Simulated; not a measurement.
## PtSe2 (Sudovikovite, P-3m1): optical mode 2 A1g against strain, fitted and tested on a withheld row

The database entry behind the starting cell has ideal inner coordinates that were not refined, so it need not match the best structure at ambient conditions.

System: PtSe2 (Sudovikovite, P-3m1), 2 Se and 1 Pt in the cell. From the study “PtSe2 (Sudovikovite, P-3m1) under biaxial strain in the (0001) plane, that of a and b”.

Method: DFT PBE+D3(BJ), scalar-relativistic, plane waves, PAW; PAW set soft_1. Settings shared by all rows: cutoff 420 eV. These are harmonic frequencies at zero temperature: anharmonic shifts, linewidths and thermal expansion are left out. Spin-orbit coupling is left out, which can matter for the heavy elements here. Only the zone centre was solved, so an instability at another wavevector cannot show here.

Optical modes are counted from below at rest and tracked from member to member by their patterns, and modes that stay within 0.3 cm⁻¹ of each other stand once; labels, where given, are those at rest; the edges not held and the atoms are relaxed in each cell; all runs use 15×15×10 k points and Methfessel-Paxton smearing of 0.2 eV.

Results; the value marked ? is withheld:

```tsv
strain (%)	optical mode 2 A1g (cm⁻¹)
-4	204.24
-3	?
-2	204.69
-1	204.30
0	203.44
1	202.06
2	200.20
3	197.87
4	195.08
```

Q: Fit the rows given and predict the optical mode 2 A1g at strain = -3 %.

**Law.** A mode that keeps its pattern shifts smoothly with strain, linearly at first; a cubic holds the slope and its change. In symbols, ω = c0 + c1 x + c2 x² + c3 x³, x in %, with optical mode 2 A1g in cm⁻¹.

**Fit.** Least squares on 8 rows gives c0 = 203.408, c1 = -1.12, c2 = -0.23497 and c3 = -0.0016162.

```tsv
strain (%)	computed	fit	computed − fit
-4	204.24	204.232	0.008
-2	204.69	204.721	-0.031
-1	204.30	204.295	0.005
0	203.44	203.408	0.032
1	202.06	202.051	0.009
2	200.20	200.215	-0.015
3	197.87	197.890	-0.020
4	195.08	195.065	0.015
```

At zero strain the mode shifts by -1.12 cm⁻¹, or -0.551 %, for each percent of strain.

**Prediction.** At strain = -3 % the law predicts 204.697 cm⁻¹. The computed value is 204.58 cm⁻¹, 0.117 below the prediction (0.1 % of it). The row lies between fitted rows, so this is an interpolation. The miss is 6 times the rms residual of the fit, 0.019.

Wall times in the study that this comes from, which may hold more runs than are used here (PBE+D3(BJ), PtSe2, 3 atoms, cutoff 420 eV), all on 4 threads of Intel Xeon at 2.50GHz (Skylake/Cascade Lake), shared host:

| run | k-mesh | runs | wall time |
| --- | --- | --- | --- |
| cell relaxation | 6×6×4 | 1 | 17 s |
| cell relaxation | 15×15×10 | 10 | 66 to 92 s each |
| DFPT phonons | 15×15×10 | 9 | 5.2 to 6.5 min each |

[Logs are printed without paths, hosts, clocks, repeated set-up lines and the standing remarks that a program may print on its own settings, such as how far it seeks lower states.]

[Hosts, paths, dates, database ids (printed as entryN), source tags and the programs' standing remarks are cut or masked in the printed files.]
